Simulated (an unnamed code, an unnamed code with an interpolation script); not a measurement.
# K2OsO2Cl4 (I4/mmm): what limits a Wannier interpolation of GW, part 2 of 2

Wanted: errors and cost of interpolated bands of K2OsO2Cl4 (I4/mmm) under coarser or faulty settings.

unnamed code; maximally localised Wannier functions, LDA, plane waves, PAW; PAW set soft_1. Known limits of the many-body steps: not at the basis limit; no spin polarisation; d states lean on the start; no spin-orbit coupling; coarse k mesh.

So far. Step 4 (Wannier model on 8×8×8): Near the gap the model misses directly solved bands by 0.0 meV r.m.s. and by 0 meV at most in the window tested. This tests the starting bands, not the corrections carried with them.

## (5) G0W0: 4×4×4 mesh, 719 empty bands, screening to 130 eV, PAW set soft_1 files

Now the one-shot GW correction: screening in the RPA, then the self-energy of the levels asked for.

This step: G0W0 on LDA, plane waves, PAW; PAW set soft_1.

input.yaml

```yaml
crystal:
  lattice:
    - [-3.4955, 3.4955, 4.376]
    - [3.4955, -3.4955, 4.376]
    - [3.4955, 3.4955, -4.376]
  atoms:
    - { symbol: K, position: [0.75, 0.25, 0.5] }
    - { symbol: K, position: [0.25, 0.75, 0.5] }
    - { symbol: Os, position: [0.0, 0.0, 0.0] }
    - { symbol: Cl, position: [0.2406, 0.2406, 0.4812] }
    - { symbol: Cl, position: [0.2406, 0.7594, 0.0] }
    - { symbol: Cl, position: [0.7594, 0.7594, 0.5188] }
    - { symbol: Cl, position: [0.7594, 0.2406, 0.0] }
    - { symbol: O, position: [0.1999, 0.1999, 0.0] }
    - { symbol: O, position: [0.8001, 0.8001, 0.0] }
kpoints:
  mp_grid: { grid: [4, 4, 4] }
hamiltonian:
  xc: lda
  pseudopotentials: { kind: paw, paw: { folder: soft_1 }, xc_functional: pbe }
scf:
  occupations: { method: fixed }
gw:
  n_empty_bands: 719
  ecut_chi: 130.0
  qp_bands: [v19, c3]
  screening: { model: contour_deformation }
```

Launch:

```
dft run input.yaml --threads 8 --pin off --max-ram 18432MiB --backend cpu --events-out ev --progress --plain --runs-dir out
```

Numbers of over 12 decimals in the logs are rounded to 6 here.

The log of the run:

```text
[...]
Crystal: 9 atoms, lattice volume = 213.873 Å³
Basis set: ecut = 420 eV, 4131 PW (Γ)
Bands: 46, of which v1, the nominal top of the filled ones, is band 37 counted from 1 (36 counted from 0)
Symmetry: 16 space group operations
[...]
k-points: 13 of 64
[...]
11    19     -2.5298   -26.5711     5.2058   -20.6824  0.6706    -3.0723    -3.2126  root ?
[...]
12    37      2.7041   -25.0188     3.1919   -20.8644  0.7671     1.7196     1.7416  root
    12    38      5.0547   -18.3300    -3.4176   -23.4433  0.7430     6.8221     6.7504  root
    12    39      5.0547   -18.3300    -3.4176   -23.4433  0.7430     6.8221     6.7504  root
    12    40      6.1077   -17.4160    -3.7692   -22.6062  0.7566     7.4983     7.5287  root
[key lines of the parts left out:]
SCF converged after 10 iterations
Free energy (F): -19405.071255 eV
Fermi energy:    3.375473 eV
```

Run time: 22 min. Hardware: 8 threads of AMD EPYC 9B14 (Zen 4), shared host; peak memory 7.5 GiB.

The G0W0 gap on the mesh is 4.127 eV.

## (6) G0W0: 2×2×2 mesh, 719 empty bands, screening to 130 eV, PAW set soft_1 files

input.yaml: that of step 5 with these lines changed.

```diff
@@ -16,3 +16,3 @@
 kpoints:
-  mp_grid: { grid: [4, 4, 4] }
+  mp_grid: { grid: [2, 2, 2] }
 hamiltonian:
```

The log of the run:

```text
[...]
Crystal: 9 atoms, lattice volume = 213.873 Å³
Basis set: ecut = 420 eV, 4131 PW (Γ)
Bands: 46, of which v1, the nominal top of the filled ones, is band 37 counted from 1 (36 counted from 0)
Symmetry: 16 space group operations
[...]
k-points: 4 of 8
[...]
3    21     -2.1594   -24.2122     4.0609   -19.4686  0.8713    -2.9489    -2.8421  root ?
[...]
3    37      2.7053   -25.0412     3.2258   -20.8615  0.7643     1.7260     1.7514  root
     3    38      5.0575   -18.2995    -3.4495   -23.4421  0.7423     6.8214     6.7506  root
     3    39      5.0575   -18.2995    -3.4495   -23.4421  0.7423     6.8214     6.7506  root
     3    40      6.1111   -17.3725    -3.8268   -22.6038  0.7525     7.4909     7.5156  root
[key lines of the parts left out:]
SCF converged after 10 iterations
Free energy (F): -19405.040012 eV
Fermi energy:    3.377606 eV
```

It took 68 s on 8 threads; peak memory 4 GiB; 8.1 min of CPU time.

The G0W0 gap on the mesh is 4.117 eV.

## (7) G0W0: 4×4×4 mesh, 334 empty bands, screening to 78 eV, PAW set soft_1 files

input.yaml: that of step 6 with these lines changed.

```diff
@@ -16,3 +16,3 @@
 kpoints:
-  mp_grid: { grid: [2, 2, 2] }
+  mp_grid: { grid: [4, 4, 4] }
 hamiltonian:
@@ -23,4 +23,4 @@
 gw:
-  n_empty_bands: 719
-  ecut_chi: 130.0
+  n_empty_bands: 334
+  ecut_chi: 78
   qp_bands: [v19, c3]
```

The log of the run:

```text
[...]
Crystal: 9 atoms, lattice volume = 213.873 Å³
Basis set: ecut = 420 eV, 4131 PW (Γ)
Bands: 46, of which v1, the nominal top of the filled ones, is band 37 counted from 1 (36 counted from 0)
Symmetry: 16 space group operations
[...]
k-points: 13 of 64
[...]
12    36      2.1929   -21.4355     3.0832   -17.2204  0.7709     1.0338     1.0610  root
    12    37      2.7041   -25.0188     3.4406   -20.8644  0.7706     1.9787     1.9903  root
    12    38      5.0547   -18.3300    -3.1944   -23.4433  0.7488     7.0758     6.9737  root ?
    12    39      5.0547   -18.3300    -3.1944   -23.4433  0.7488     7.0758     6.9737  root ?
    12    40      6.1077   -17.4160    -3.4883   -22.6062  0.7622     7.7959     7.8095  root
[key lines of the parts left out:]
SCF converged after 10 iterations
Free energy (F): -19405.071255 eV
Fermi energy:    3.375473 eV
```

The job ended after 3.8 min (8 threads; peak memory 2.8 GiB; 25 min of CPU time).

The G0W0 gap on the mesh is 4.064 eV.

## (8) Interpolated results

Times are wall times on 8 threads of AMD EPYC 9B14 (Zen 4), shared host, good to a factor of about two.

```
GW mesh  empty bands  cutoff (eV)            frequency  gap on mesh (eV)  gap over zone (eV)  direct gap (eV)  valence width (eV)  GW time
  4×4×4          719          130  contour deformation             4.127               4.127            4.127               5.840   22 min
  2×2×2          719          130  contour deformation             4.117               4.105            4.117               5.760     68 s
  4×4×4          334           78  contour deformation             4.064               4.064            4.064               5.802  3.8 min
```

## (9) Outcome

```json
{
 "4×4×4 mesh, 719 empty bands, screening to 130 eV, PAW set soft_1 files": "4.13 eV",
 "2×2×2 mesh, 719 empty bands, screening to 130 eV, PAW set soft_1 files": "4.11 eV",
 "4×4×4 mesh, 334 empty bands, screening to 78 eV, PAW set soft_1 files": "4.06 eV"
}
```

In words: The largest change, −0.06 eV in the gap over the zone, comes with 4×4×4 mesh, 334 empty bands, screening to 78 eV, PAW set soft_1 files. The first run is a reference, not a converged one, and where a row moves several settings no single cause can be named. Rows on another GW mesh add that mesh's corrections to the bands of the one model. With 2×2×2 mesh, 719 empty bands, screening to 130 eV, PAW set soft_1 files the gap over the zone moves by −0.02 eV and that on the mesh by −0.01 eV. With 4×4×4 mesh, 334 empty bands, screening to 78 eV, PAW set soft_1 files the gap over the zone moves by −0.06 eV and that on the mesh by −0.06 eV. Gaps over the zone and on the mesh differ where an edge lies off the mesh, or where a GW run starts from another density: the starting gap over the zone is 1.423 eV, on the GW meshes it is 1.423 eV and 1.424 eV. The runs have no spin polarisation. For a closed low-spin shell that is the natural state; where a d or f shell is open it is a constraint, and the gap is then not the crystal's own. With d states at the gap, one-shot GW leans hard on its start. The many-body steps are scalar-relativistic: spin-orbit coupling is not in them.

[Paths, hosts, dates, memory and timing lines, banners, echoed tables and standing remarks are left out of the program output.]

[Logs are printed without paths, hosts, clocks, repeated set-up lines and the standing remarks that a program may print on its own settings, such as how far it seeks lower states.]

[Runs of the session that timed out or met a known fault of the program may be left out.]

[Hosts, paths, dates, database ids (printed as entryN), source tags and the programs' standing remarks are cut or masked in the printed files.]
